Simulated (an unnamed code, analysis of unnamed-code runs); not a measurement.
# monolayer ZrS2 with S_Zr, part 2 of 2

Question: what does S_Zr cost in monolayer ZrS2, which spin state does it take, and where do its states lie against the vacuum level? Model: a cell of 27 host atoms with 1 Zr taken out and 1 S put in, with vacuum above and below.

unnamed code; plane-wave PAW DFT, PBEsol and LDA; supercells relaxed in a periodic cell with vacuum, the primitive cell and the final single points with the Coulomb interaction cut along the normal.

So far. Step 4 (Band edges against the vacuum level): The band edges were searched for over the zone, on the density of this mesh. The valence top lies 6.38 eV and the conduction bottom 5.34 eV below the vacuum level: a gap of 1.03 eV.

### 5. Relaxing the neutral defect

Level of this step: plane-wave PAW DFT, PBEsol, fully periodic cell with vacuum; relaxation of a defect in a monolayer at fixed charge, a uniform background where charged (unnamed code).

Atoms start from random displacements, so no symmetry is imposed. The relaxation runs in a plain periodic cell, 17 Å high against 33 Å with the cut-off, with 14 Å between the perfect sheet and its image; that is cheaper, but a defect with a dipole feels the field of its images there.

q0.relax/input.yaml

```yaml
crystal:
  lattice:
    - [10.89796538, -8.5e-07, 0.0]
    - [-5.44898195, 9.4379153, 0.0]
    - [0.0, 0.0, 17.0]
  atoms:
    - { symbol: Zr, position: [0.0, 0.33333333, 0.5] }
    - { symbol: S, position: [0.11111111, 0.22222222, 0.41483708] }
    - { symbol: S, position: [0.22222222, 0.11111111, 0.58516292] }
    - { symbol: Zr, position: [0.0, 0.66666667, 0.5] }
    - { symbol: S, position: [0.11111111, 0.55555556, 0.41483708] }
    - { symbol: S, position: [0.22222222, 0.44444444, 0.58516292] }
    - { symbol: Zr, position: [0.0, 1.0, 0.5] }
    - { symbol: S, position: [0.11111111, 0.88888889, 0.41483708] }
    - { symbol: S, position: [0.22222222, 0.77777778, 0.58516292] }
    - { symbol: Zr, position: [0.33333333, 0.33333333, 0.5] }
    - { symbol: S, position: [0.44444444, 0.22222222, 0.41483708] }
    - { symbol: S, position: [0.55555556, 0.11111111, 0.58516292] }
    - { symbol: Zr, position: [0.33333333, 0.66666667, 0.5] }
    - { symbol: S, position: [0.44444444, 0.55555556, 0.41483708] }
    - { symbol: S, position: [0.55555556, 0.44444444, 0.58516292] }
    - { symbol: Zr, position: [0.33333333, 1.0, 0.5] }
    - { symbol: S, position: [0.44444444, 0.88888889, 0.41483708] }
    - { symbol: S, position: [0.55555556, 0.77777778, 0.58516292] }
    - { symbol: Zr, position: [0.66666667, 0.33333333, 0.5] }
    - { symbol: S, position: [0.77777778, 0.22222222, 0.41483708] }
    - { symbol: S, position: [0.88888889, 0.11111111, 0.58516292] }
    - { symbol: S, position: [0.66666667, 0.66666667, 0.5] }
    - { symbol: S, position: [0.77777778, 0.55555556, 0.41483708] }
    - { symbol: S, position: [0.88888889, 0.44444444, 0.58516292] }
    - { symbol: Zr, position: [0.66666667, 1.0, 0.5] }
    - { symbol: S, position: [0.77777778, 0.88888889, 0.41483708] }
    - { symbol: S, position: [0.88888889, 0.77777778, 0.58516292] }
basis:
  ecutwfc: 420
  xc_grid: 2
hamiltonian:
  xc: pbesol
kpoints:
  mp_grid: { grid: [2, 2, 1] }
scf:
  occupations: { method: fixed }
  max_iter: 100
output:
  forces: true
relax:
  f_tol: 0.03
  max_steps: 80
  random_displacement: { amplitude: 0.05, seed: 4557 }
```

On the command line:

```bash
dft run input.yaml --threads 4 --pin off --max-ram 9420MiB --backend cpu --events-out ev --progress --plain --runs-dir out
```

Numbers of over 12 decimals in the logs are rounded to 6 here.

Log:

```text
[...]
Crystal: 27 atoms, lattice volume = 1748.519 Å³
Basis set: ecut = 420 eV, 34269 PW (Γ), exchange–correlation on 150×150×240 points (8 copies of the dense FFT grid, shifted against one another)
Bands: 132, of which v1, the nominal top of the filled ones, is band 105 counted from 1 (104 counted from 0)
Symmetry: 1 space group operations
k-points: 4
[...]
SCF iter   1: F=—  HF=-49877.237179 eV  |F-HF|=—  |Δ(HF+E_count)|=         —  Δρ=2.86e-3  dr2=2.72e-1  ethr=1.77e-3  ⟨swp⟩=5.8  Hψ=1943  notcnv=0  defer=89
[...]
SCF iter   7: F=-49877.185829 eV  HF=-49877.185827 eV  |F-HF|=1.15e-6  |Δ(HF+E_count)|=   2.92e-6  Δρ=1.42e-5  dr2=7.84e-6  ethr=1.07e-8  ⟨swp⟩=5.0  Hψ=1701  notcnv=0
SCF 1 converged in 7 iterations: F = -49877.185829 eV  dr2 = 7.84e-6
[...]
relax step   1: F+E_penalty+E_count = -49877.18582865 eV  Δ(F+E_penalty+E_count) = +0.000e0 eV  max|allowed force component| = 9.969e-1 eV/Å  Δτ_max = 0.0000 Å  (7 SCF iters, dr2 threshold 2.25e-5 eV, accepted)
[...]
relax step   2: F+E_penalty+E_count = -49877.76811582 eV  Δ(F+E_penalty+E_count) = -5.823e-1 eV  max|allowed force component| = 5.626e-1 eV/Å  Δτ_max = 0.1939 Å  (7 SCF iters, dr2 threshold 6.21e-5 eV, accepted)
relax step   3: F+E_penalty+E_count = -49877.95806140 eV  Δ(F+E_penalty+E_count) = -1.899e-1 eV  max|allowed force component| = 2.574e-1 eV/Å  Δτ_max = 0.0800 Å  (7 SCF iters, dr2 threshold 1.98e-5 eV, accepted)
relax step   4: F+E_penalty+E_count = -49877.97344265 eV  Δ(F+E_penalty+E_count) = -1.538e-2 eV  max|allowed force component| = 2.387e-2 eV/Å  Δτ_max = 0.0461 Å  (6 SCF iters, dr2 threshold 1.39e-5 eV, accepted)
[...]
relax step   5: F+E_penalty+E_count = -49877.97344494 eV  Δ(F+E_penalty+E_count) = -2.291e-6 eV  max|allowed force component| = 2.373e-2 eV/Å  Δτ_max = 0.0000 Å  (5 SCF iters, accepted)
SCF converged after 5 iterations
Free energy (F): -49877.973445 eV
[...]
Internal energy: -49877.973445 eV  (E = F + TS)
E sigma→0 (E₀):  -49877.973445 eV
Fermi energy:    -1.950482 eV
[...]
--- Forces (eV/Å), atoms counted from 1 ---
  atom   1  Zr     0.00289496     0.00344737     0.01072872
  atom   2  S      0.00032582     0.00288525     0.00607264
  atom   3  S      0.00834750    -0.00318222    -0.01110435
  atom   4  Zr     0.01900223     0.00185457    -0.00410366
  atom   5  S     -0.00042303     0.00141787     0.00814797
  atom   6  S     -0.00210935     0.00586214     0.00067451
  atom   7  Zr     0.01919541     0.00769003     0.00311988
  atom   8  S     -0.01321603    -0.00117362     0.00370700
  atom   9  S     -0.00286321     0.00904876    -0.00070036
  atom  10  Zr     0.00592126    -0.01849570     0.00070006
  atom  11  S     -0.00387782     0.01144607     0.00528703
  atom  12  S     -0.00734576     0.00061161    -0.00907408
  atom  13  Zr    -0.00690738    -0.01491597    -0.00736503
  atom  14  S     -0.01035233     0.00434979     0.01881464
  atom  15  S     -0.00273068     0.00536322    -0.00271187
  atom  16  Zr     0.00134604     0.00209469     0.00057701
  atom  17  S      0.01103008    -0.00606859    -0.00368249
  atom  18  S      0.00407073    -0.00267238    -0.00569620
  atom  19  Zr     0.00202693    -0.02372991     0.00072186
  atom  20  S     -0.00112135    -0.00123505     0.00299243
  atom  21  S      0.00087921    -0.00733966     0.00120310
  atom  22  S      0.00263054    -0.00179326     0.00373483
  atom  23  S     -0.01000842     0.00158895    -0.00627332
  atom  24  S     -0.00713877     0.00430143    -0.00637276
  atom  25  Zr    -0.00510623     0.00802428    -0.00119302
  atom  26  S     -0.00912717     0.00080063     0.01416496
  atom  27  S      0.00464787     0.00981112    -0.02238184
  max |Σ_I F_I| component: 1.23e-5 eV/Å
--- Relaxed structure (5 steps of the walk, 5 accepted, 0 SCFs on fresh bases) ---
  F+E_penalty+E_count = -49877.97344494 eV   max|allowed force component| = 2.373e-2 eV/Å
  atoms:
    - { symbol: Zr, position: [-0.000527, 0.333452, 0.498049] }
    - { symbol: S, position: [0.111043, 0.221036, 0.413298] }
    - { symbol: S, position: [0.220632, 0.112679, 0.586318] }
    - { symbol: Zr, position: [-0.001239, 0.666570, 0.500359] }
    - { symbol: S, position: [0.111071, 0.557451, 0.413524] }
    - { symbol: S, position: [0.219768, 0.443392, 0.583694] }
    - { symbol: Zr, position: [-0.001478, 0.999439, 0.499833] }
    - { symbol: S, position: [0.112800, 0.889755, 0.416256] }
    - { symbol: S, position: [0.221035, 0.775495, 0.586484] }
    - { symbol: Zr, position: [0.332700, 0.333722, 0.499231] }
    - { symbol: S, position: [0.442853, 0.219641, 0.415892] }
    - { symbol: S, position: [0.557433, 0.112105, 0.586348] }
    - { symbol: Zr, position: [0.332946, 0.666798, 0.499462] }
    - { symbol: S, position: [0.460057, 0.563622, 0.420274] }
    - { symbol: S, position: [0.562878, 0.460945, 0.579160] }
    - { symbol: Zr, position: [0.332687, 1.000243, 0.502389] }
    - { symbol: S, position: [0.442487, 0.890281, 0.415839] }
    - { symbol: S, position: [0.563078, 0.769562, 0.579097] }
    - { symbol: Zr, position: [0.666422, 0.333961, 0.499811] }
    - { symbol: S, position: [0.775551, 0.221671, 0.413358] }
    - { symbol: S, position: [0.889174, 0.113265, 0.583889] }
    - { symbol: S, position: [0.665531, 0.666352, 0.500631] }
    - { symbol: S, position: [0.769800, 0.563345, 0.420819] }
    - { symbol: S, position: [0.889355, 0.443005, 0.584278] }
    - { symbol: Zr, position: [0.666331, 0.999844, 0.499348] }
    - { symbol: S, position: [0.769625, 0.873359, 0.420377] }
    - { symbol: S, position: [0.871664, 0.769574, 0.579726] }
```

The job ended after 63 s (4 threads of Arm Neoverse V1, shared host; peak memory 4.4 GiB; 4.1 min of CPU time).

In the next tables energies count from the displaced start, and moves from the positions in the input.

Step by step:

| step | energy less that of the first step (eV) | largest force component (eV/Å) |
| --- | --- | --- |
| 1 | 0.0000 | 0.9969 |
| 2 | -0.5823 | 0.5626 |
| 3 | -0.7722 | 0.2574 |
| 4 | -0.7876 | 0.0239 |
| 5 | -0.7876 | 0.0237 |

The atoms that moved most (Å, from the sites as typed, ahead of the random displacement, the mean shift of all atoms taken out):

| atom | dx | dy | dz | length |
| --- | --- | --- | --- | --- |
| S15 | -0.003 | 0.156 | -0.101 | 0.185 |
| S18 | 0.133 | -0.078 | -0.102 | 0.185 |
| S27 | -0.136 | -0.078 | -0.091 | 0.181 |
| S14 | 0.133 | 0.076 | 0.094 | 0.180 |
| S23 | -0.123 | 0.073 | 0.103 | 0.176 |
| S26 | 0.002 | -0.147 | 0.096 | 0.175 |
| Zr16 | -0.002 | 0.002 | 0.042 | 0.042 |
| S8 | 0.020 | 0.008 | 0.026 | 0.034 |

The relaxed structure:

```xyz
27
Lattice="10.8980 0.0000 0.0000 -5.4490 9.4379 0.0000 0.0000 0.0000 17.0000" Properties=species:S:1:pos:R:3
Zr   -1.8227    3.1471    8.4668
S     0.0057    2.0861    7.0261
S     1.7905    1.0635    9.9674
Zr   -3.6456    6.2910    8.5061
S    -1.8271    5.2612    7.0299
S    -0.0210    4.1847    9.9228
Zr   -5.4620    9.4326    8.4972
S    -3.6190    8.3974    7.0763
S    -1.8168    7.3191    9.9702
Zr    1.8073    3.1496    8.4869
S     3.6294    2.0730    7.0702
S     5.4640    1.0580    9.9679
Zr   -0.0049    6.2932    8.4909
S     1.9425    5.3194    7.1447
S     3.6225    4.3504    9.8457
Zr   -1.8247    9.4402    8.5406
S    -0.0289    8.4024    7.0693
S     1.9431    7.2631    9.8447
Zr    5.4429    3.1519    8.4968
S     7.2440    2.0921    7.0271
S     9.0730    1.0690    9.9261
S     3.6220    6.2890    8.5107
S     5.3196    5.3168    7.1539
S     7.2782    4.1810    9.9327
Zr    1.8135    9.4364    8.4889
S     3.6284    8.2427    7.1464
S     5.3060    7.2632    9.8553
```

The atoms nearest to the centre after the run:

| atom | distance (Å) |
| --- | --- |
| S22 | 0.015 |
| S27 | 2.362 |
| S15 | 2.362 |
| S18 | 2.368 |
| S23 | 2.368 |
| S26 | 2.374 |
| S14 | 2.375 |
| Zr4 | 3.620 |
| Zr7 | 3.622 |
| Zr19 | 3.624 |
| Zr25 | 3.633 |
| Zr10 | 3.634 |
| Zr13 | 3.638 |

With the common shift of the atoms taken out, the largest displacement is 0.19 Å, and the sheet with its defect is 0.05 Å thicker than the perfect one.

### 6. Energies and states on the vacuum scale

Single points with the cut-off give energies without the images along the normal, and levels against the vacuum; the images in the plane remain.

The cell differs from the one that the last finished run ended in (c 17.000 → 33.000 Å).

q0.point.pbesol/input.yaml

```yaml
crystal:
  lattice:
    - [10.89796538, -8.5e-07, 0.0]
    - [-5.44898195, 9.4379153, 0.0]
    - [0.0, 0.0, 33.0]
  atoms:
    - { symbol: Zr, position: [-0.00052674, 0.33345216, 0.49899482] }
    - { symbol: S, position: [0.11104283, 0.22103581, 0.45533526] }
[... 12 atom lines left out ...]
    - { symbol: S, position: [0.562878, 0.46094466, 0.54077959] }
[... 2 atom lines left out ...]
    - { symbol: S, position: [0.56307804, 0.76956244, 0.54074699] }
[... 3 atom lines left out ...]
    - { symbol: S, position: [0.66553147, 0.66635152, 0.50032485] }
    - { symbol: S, position: [0.76979952, 0.56334465, 0.45920958] }
[... 2 atom lines left out ...]
    - { symbol: S, position: [0.76962459, 0.87335874, 0.45898218] }
    - { symbol: S, position: [0.87166421, 0.76957375, 0.54107104] }
  periodic: [true, true, false]
basis:
  ecutwfc: 420
  xc_grid: 2
hamiltonian:
  xc: pbesol
kpoints:
  mp_grid: { grid: [2, 2, 1] }
scf:
  occupations: { method: fixed }
  max_iter: 100
output:
  forces: true
  eigenvalues: true
  eigenstates: { localisation: true }
  populations: true
  dos: { e_range: [-4, 4], de: 0.05, method: smearing }
checkpoint:
  write: "../q0.point.pbesol.run"
  compress: false
  write_wavefunctions: false
  write_every: 100000
```

Log:

```text
[...]
Crystal: 27 atoms, lattice volume = 3394.184 Å³
Basis set: ecut = 420 eV, 66399 PW (Γ), exchange–correlation on 150×150×450 points (8 copies of the dense FFT grid, shifted against one another)
Bands: 132, of which v1, the nominal top of the filled ones, is band 105 counted from 1 (104 counted from 0)
Symmetry: 1 space group operations
[...]
k-points: 4
[...]
SCF iter   1: F=—  HF=-49878.016469 eV  |F-HF|=—  |Δ(HF+E_count)|=         —  Δρ=2.11e-3  dr2=2.51e-1  ethr=1.77e-3  ⟨swp⟩=7.0  Hψ=2698  notcnv=0  defer=97
[...]
SCF iter  11: F=-49877.973406 eV  HF=-49877.973406 eV  |F-HF|=2.76e-8  |Δ(HF+E_count)|=   1.32e-7  Δρ=5.59e-7  dr2=4.49e-8  ethr=4.76e-11  ⟨swp⟩=5.0  Hψ=1781  notcnv=0
SCF 1 converged in 11 iterations: F = -49877.973406 eV  dr2 = 4.49e-8
[...]
SCF converged after 11 iterations
Free energy (F): -49877.973406 eV
[...]
Internal energy: -49877.973406 eV  (E = F + TS)
E sigma→0 (E₀):  -49877.973406 eV
Fermi energy:    -6.486583 eV
[...]
--- Forces (eV/Å), atoms counted from 1 ---
  atom   1  Zr     0.00288182     0.00346297     0.01066472
  atom   2  S      0.00028916     0.00284716     0.00611485
  [... 1 atom left out ...]
  atom   4  Zr     0.01900276     0.00185470    -0.00416276
  [... 2 atoms left out ...]
  atom   7  Zr     0.01921510     0.00768416     0.00305331
  [... 6 atoms left out ...]
  atom  14  S     -0.01035475     0.00439563     0.01883187
  atom  15  S     -0.00273622     0.00538875    -0.00266615
  [... 2 atoms left out ...]
  atom  18  S      0.00401878    -0.00261397    -0.00565965
  atom  19  Zr     0.00200773    -0.02374119     0.00066263
  [... 2 atoms left out ...]
  atom  22  S      0.00267593    -0.00193365     0.00363665
  atom  23  S     -0.01002511     0.00163338    -0.00624973
  [... 2 atoms left out ...]
  atom  26  S     -0.00912841     0.00085758     0.01419954
  atom  27  S      0.00466878     0.00986533    -0.02234955
  max |Σ_I F_I| component: 4.70e-5 eV/Å
--- Band table (eV) ---
[...]
[... further k-points left out ...]
--- Löwdin populations: 27 sites ---
  site symbol       q [e]
     0     Zr     11.2497
     1      S      6.3259
  [... 1 atom left out ...]
     3     Zr     11.2400
  [... 2 atoms left out ...]
     6     Zr     11.2397
  [... 6 atoms left out ...]
    13      S      6.2575
    14      S      6.2533
  [... 2 atoms left out ...]
    17      S      6.2535
    18     Zr     11.2396
  [... 2 atoms left out ...]
    21      S      5.3639
    22      S      6.2574
  [... 2 atoms left out ...]
    25      S      6.2590
    26      S      6.2562
  spilling = 0.006576 (of n_electrons = 210.000000)
```

The job ended after 73 s (4 threads; peak memory 7.8 GiB; 4.8 min of CPU time).

With the cut-off the largest force on the relaxed structure is 0.025 eV/Å, so the structure stays at rest.

From eigenstates.tsv, first k-point; energies on the run's zero. The participation number counts the atoms that a state is spread over, of 27; bands count from 0.

| spin | band | energy (eV) | occupation | participation | largest share on | share |
| --- | --- | --- | --- | --- | --- | --- |
| both | 99 | -7.203 | 2.00 | 14.5 | S12 | 0.14 |
| both | 100 | -7.094 | 2.00 | 19.1 | S12 | 0.07 |
| both | 101 | -7.005 | 2.00 | 13.4 | S27 | 0.14 |
| both | 102 | -6.999 | 2.00 | 13.3 | S23 | 0.14 |
| both | 103 | -6.491 | 2.00 | 18.4 | S17 | 0.07 |
| both | 104 | -6.487 | 2.00 | 18.4 | S8 | 0.07 |
| both | 105 | -5.137 | 0.00 | 17.7 | Zr1 | 0.10 |
| both | 106 | -5.134 | 0.00 | 15.4 | Zr1 | 0.10 |
| both | 107 | -5.134 | 0.00 | 16.2 | Zr1 | 0.10 |
| both | 108 | -4.891 | 0.00 | 15.4 | Zr16 | 0.11 |
| both | 109 | -4.887 | 0.00 | 15.4 | Zr16 | 0.11 |

Under PBEsol at the first k-point of a 2×2×1 Γ-centred mesh, the highest filled state is spread over 18 of 27 atoms, and the lowest empty one, 1.35 eV above it, is spread over 18 of 27 atoms.

Valence electrons by atom (Löwdin), nearest atoms first, with the excess over far atoms of the same element, which can also hold differences between inequivalent host sites (the log counts sites from 0):

| atom | distance from the centre (Å) | electrons | excess |
| --- | --- | --- | --- |
| S22 | 0.02 | 5.364 | -0.952 |
| S27 | 2.36 | 6.256 | -0.060 |
| S15 | 2.36 | 6.253 | -0.063 |
| S18 | 2.37 | 6.254 | -0.063 |
| S23 | 2.37 | 6.257 | -0.059 |
| S26 | 2.37 | 6.259 | -0.057 |
| S14 | 2.37 | 6.258 | -0.059 |
| Zr4 | 3.62 | 11.240 | -0.009 |

Formation energy from total energies, with Zr (hcp) and S (S12 rings, Pnnm; not the stable S8 form) as references:

| total moment (μB) | formation energy (eV) |
| --- | --- |
| 0 | 6.19 |

At the limits that the elements set: 1.48 eV (S-rich) and 8.55 eV (Zr-rich); other compounds of these elements are not counted.

### 7. The same structures under LDA

LDA on the structures relaxed with PBEsol shows how much of the energy belongs to the functional at a fixed structure; lattice and atoms are not at rest under it.

q0.point.lda/input.yaml, as its differences from q0.point.pbesol/input.yaml of step 6:

```diff
@@ -23,3 +23,3 @@
 hamiltonian:
-  xc: pbesol
+  xc: lda
 kpoints:
@@ -32,7 +32,4 @@
   eigenvalues: true
-  eigenstates: { localisation: true }
-  populations: true
-  dos: { e_range: [-4, 4], de: 0.05, method: smearing }
 checkpoint:
-  write: "../q0.point.pbesol.run"
+  write: "../q0.point.lda.run"
   compress: false
```

Log:

```text
[...]
Crystal: 27 atoms, lattice volume = 3394.184 Å³
Basis set: ecut = 420 eV, 66399 PW (Γ), exchange–correlation on 150×150×450 points (8 copies of the dense FFT grid, shifted against one another)
Bands: 132, of which v1, the nominal top of the filled ones, is band 105 counted from 1 (104 counted from 0)
Symmetry: 1 space group operations
[...]
k-points: 4
[...]
SCF iter   1: F=—  HF=-49175.890403 eV  |F-HF|=—  |Δ(HF+E_count)|=         —  Δρ=2.66e-3  dr2=2.98e-1  ethr=1.77e-3  ⟨swp⟩=7.0  Hψ=2695  notcnv=0  defer=97
[...]
SCF iter  11: F=-49175.839776 eV  HF=-49175.839776 eV  |F-HF|=1.56e-8  |Δ(HF+E_count)|=   4.72e-9  Δρ=5.63e-7  dr2=2.99e-8  ethr=4.76e-11  ⟨swp⟩=22.5  Hψ=3632  notcnv=0
SCF 1 converged in 11 iterations: F = -49175.839776 eV  dr2 = 2.99e-8
[...]
SCF converged after 11 iterations
the last check of whether an eigenvalue changes by more than its tolerance under the output density was not made (no_room)
Free energy (F): -49175.839776 eV
[...]
Internal energy: -49175.839776 eV  (E = F + TS)
E sigma→0 (E₀):  -49175.839776 eV
Fermi energy:    -6.649601 eV
[...]
--- Forces (eV/Å), atoms counted from 1 ---
  atom   1  Zr     0.00278418     0.00371567     0.02723726
  atom   2  S      0.00233749     0.00278200     0.24017259
  [... 1 atom left out ...]
  atom   4  Zr     0.02211808     0.00142307    -0.00593688
  [... 2 atoms left out ...]
  atom   7  Zr     0.01971169     0.01113573     0.00179574
  [... 6 atoms left out ...]
  atom  14  S     -0.04654698    -0.01728421     0.20295192
  atom  15  S     -0.00203376    -0.03445056    -0.18594052
  [... 2 atoms left out ...]
  atom  18  S     -0.03073345     0.01721626    -0.18888803
  atom  19  Zr     0.00469360    -0.02628272    -0.00093660
  [... 2 atoms left out ...]
  atom  22  S      0.00188990    -0.00242168     0.00562569
  atom  23  S      0.02703285    -0.02025286     0.17845478
  [... 2 atoms left out ...]
  atom  26  S     -0.00900779     0.04399154     0.19893411
  atom  27  S      0.04039563     0.02984584    -0.20630451
  max |Σ_I F_I| component: 4.93e-5 eV/Å
--- Band table (eV) ---
[...]
[... further k-points left out ...]
```

Wall time 58 s (4 threads); peak memory 8.2 GiB.

Formation energy from total energies, with Zr (hcp) and S (S12 rings, Pnnm; not the stable S8 form) as references:

| total moment (μB) | formation energy (eV) |
| --- | --- |
| 0 | 6.14 |

At the limits that the elements set: 1.46 eV (S-rich) and 8.49 eV (Zr-rich); other compounds of these elements are not counted.

Against PBEsol the formation energy goes from 6.19 to 6.14 eV.

### 8. What came out

| Quantity | Value |
| --- | --- |
| valence top of the perfect sheet below vacuum | 6.38 eV |
| gap of the perfect sheet (PBEsol) | 1.03 eV |
| largest displacement, common shift taken out | 0.19 Å |
| atoms nearest to the centre | S 0.02, S 2.36, S 2.36, S 2.37, S 2.37, S 2.37, S 2.37 Å |
| formation energy, elements as references (PBEsol) | 6.19 eV |
| formation energy, elements as references (LDA) | 6.14 eV |
| moment of the lowest state among those obtained | 0 μB |
| levels over 0.1 eV inside the gap, on about a quarter of the atoms or fewer | 0 |

Under PBEsol the neutral defect costs 6.19 eV against the perfect sheet and the elements' reference phases, without spin polarisation, the only state obtained. At the first k-point no level inside the gap and clear of its edges is confined to about a quarter of the atoms or fewer. Across PBEsol and LDA the formation energy spans 0.05 eV on one structure. What this leaves open: the images lie 10.9 Å apart in the plane; semilocal functionals make the gap too small and spread bound carriers; Kohn–Sham levels are not transition levels, and excitons, strong in sheets, are left out; a free-standing sheet, no substrate.

[Logs are printed without paths, hosts, clocks, repeated set-up lines and the standing remarks that a program may print on its own settings, such as how far it seeks lower states.]

[Hosts, paths, dates, database ids (printed as entryN), source tags and the programs' standing remarks are cut or masked in the printed files.]

[Maps of the electrostatic potential energy from the unnamed code leave out the sawtooth potential of an applied field or a dipole correction, so their vacuum need not be flat.]
